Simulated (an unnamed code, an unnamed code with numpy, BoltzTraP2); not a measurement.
# GaS: deformation potentials from strained cells, part 2 of 2

What does a small strain do to the gap and valleys of GaS? The cell was relaxed beforehand at this level; its volume lies 1.8 % under that of the starting entry.

unnamed code; DFT PBEsol, scalar-relativistic, plane waves, PAW.

So far. Step 5 (Strained cell: uniform, -0.5 %): The pressure is 0.51 GPa.

### Step 9. Strained cell: along z, -0.5 % (continued)

From the run's Fermi level; bands 1 to 19 are filled. Levels at the listed points:

```csv
k1,k2,k3,band 17 (eV),band 18 (eV),band 19 (eV),band 20 (eV),band 21 (eV),band 22 (eV)
0.5,0.5,0.5,-2.181,-2.181,-0.8325,0.8477,2.119,3.928
0,-0.4999,-0.4999,-3.692,-3.353,-2.554,0.9138,1.635,1.937
-0.4999,0,-0.4999,-3.692,-3.353,-2.554,0.9138,1.635,1.937
-0.4999,-0.4999,0,-3.692,-3.353,-2.554,0.9138,1.635,1.937
0,0,0.5,-3.589,-3.469,-2.222,1.002,1.622,1.982
0,0.5,0,-3.589,-3.469,-2.222,1.002,1.622,1.982
0.5,0,0,-3.589,-3.469,-2.222,1.002,1.622,1.982
-0.4954,-0.4954,0.4903,-2.201,-2.184,-0.833,0.8652,2.134,3.918
-0.4954,0.4903,-0.4954,-2.201,-2.184,-0.833,0.8652,2.134,3.918
0.4903,-0.4954,-0.4954,-2.201,-2.184,-0.833,0.8652,2.134,3.918
```

### Step 10. Deformation potentials

Levels of different cells share no zero. Differences between bands need none; single edges are taken against a deep semicore band.

This step: DFT PBEsol, scalar-relativistic, plane waves, PAW (unnamed code with numpy post-processing).

This step gave:

| Property | Result |
| --- | --- |
| conduction volume potential | -6.123 eV, from the deepest semicore band |
| valence volume potential | -0.58 eV, from the deepest semicore band |
| longitudinal constants | 106, 106, 12 GPa, along x, y and z of the run's Cartesian frame, ions relaxed |
| modulus for uniform scaling (Voigt) | 33 GPa |
| bulk modulus | 11.1 GPa |
| volume deformation potential of the gap | -5.543 eV, dE_gap/dlnV |
| pressure coefficient of the gap | -335.1 meV/GPa |

Central differences at +-0.005; hydro per unit volume strain; mean over a degenerate set; potential at the nuclei: smooth potential under a Gaussian of 0.2 Å, mean over atoms; neither reference gives absolute potentials. Deformation, by row:

```
strain        band              point  kx (Å⁻¹)  ky (Å⁻¹)  kz (Å⁻¹)  dE/d(strain), from the electrostatic potential at the nuclei (eV)  the same from the deepest semicore band (eV)  lowest branch less the mean (eV)  highest branch less the mean (eV)
 hydro  conduction                  T         0         0    -0.395                                                                  -                                        -6.123                                 -                                  -
 hydro  conduction                  F     0.878     0.507    -0.263                                                                  -                                         1.535                                 -                                  -
 hydro  conduction                  L         0     1.014    -0.132                                                                  -                                        -0.763                                 -                                  -
 hydro     valence  (-0.5,-0.5,-0.49)         0     0.029     0.395                                                                  -                                         -0.58                                 -                                  -
    xx  conduction                  T         0         0    -0.395                                                                  -                                        -9.329                                 -                                  -
    xx  conduction                  F     0.878     0.507    -0.263                                                                  -                                         3.094                                 -                                  -
    xx  conduction                  F         0    -1.014    -0.263                                                                  -                                        -2.137                                 -                                  -
    xx  conduction                  L         0     1.014    -0.132                                                                  -                                        -7.371                                 -                                  -
    xx  conduction                  L     0.878    -0.507    -0.132                                                                  -                                         0.361                                 -                                  -
    xx     valence  (-0.5,-0.5,-0.49)         0     0.029     0.395                                                                  -                                         1.795                                 -                                  -
    xx     valence  (-0.5,-0.5,-0.49)     0.025    -0.015     0.395                                                                  -                                         1.785                                 -                                  -
    zz  conduction                  T         0         0    -0.395                                                                  -                                         0.271                                 -                                  -
    zz  conduction                  F     0.878     0.507    -0.263                                                                  -                                         1.934                                 -                                  -
    zz  conduction                  L         0     1.014    -0.132                                                                  -                                         2.124                                 -                                  -
    zz     valence  (-0.5,-0.5,-0.49)         0     0.029     0.395                                                                  -                                        -5.311                                 -                                  -
```

One per cent more volume, by uniform scaling, moves the gap of 1.71 eV by -55 meV.

### Step 11. Outcome

| Item | Value |
| --- | --- |
| conduction volume potential | -6.123 eV, from the deepest semicore band |
| valence volume potential | -0.58 eV, from the deepest semicore band |
| longitudinal constants | 106, 106, 12 GPa, along x, y and z of the run's Cartesian frame, ions relaxed |
| modulus for uniform scaling (Voigt) | 33 GPa |
| bulk modulus | 11.1 GPa |
| volume deformation potential of the gap | -5.543 eV, dE_gap/dlnV |
| pressure coefficient of the gap | -335.1 meV/GPa |

What this shows: The gap changes by -5.54 eV per unit of uniform volume strain, and by -335 meV per GPa of hydrostatic pressure. Uniform shrinking of the cell opens the gap. Pressure strains the axes unevenly, the soft one most, so the pressure coefficient follows from the strain along each axis and is not the volume potential over the bulk modulus. Differences between bands need no reference. Shifts of a single edge depend on the reference, and the one used here is not absolute. Spin–orbit coupling is left out, which can shift and split bands of the heavier elements. If the crystal is layered, the relaxed spacing and all that follows from it lack the dispersion forces that bind the layers. Below cubic symmetry pressure strains the axes unequally, so the pressure coefficient is built from the potentials along the axes and differs from −a/B.

Cost of the run (unnamed code, relaxation of atoms and states at listed k-points, PBEsol, GaS, 4 atoms, k-mesh 9×9×9, cutoff 420 eV): 26 s of wall time on 2 threads of Arm Neoverse V2, shared host.

[Launcher and loader lines and one remark on files are left out of these logs.]

[Logs are printed without paths, hosts, clocks, repeated set-up lines and the standing remarks that a program may print on its own settings, such as how far it seeks lower states.]

[Hosts, paths, dates, database ids (printed as entryN), source tags and the programs' standing remarks are cut or masked in the printed files.]
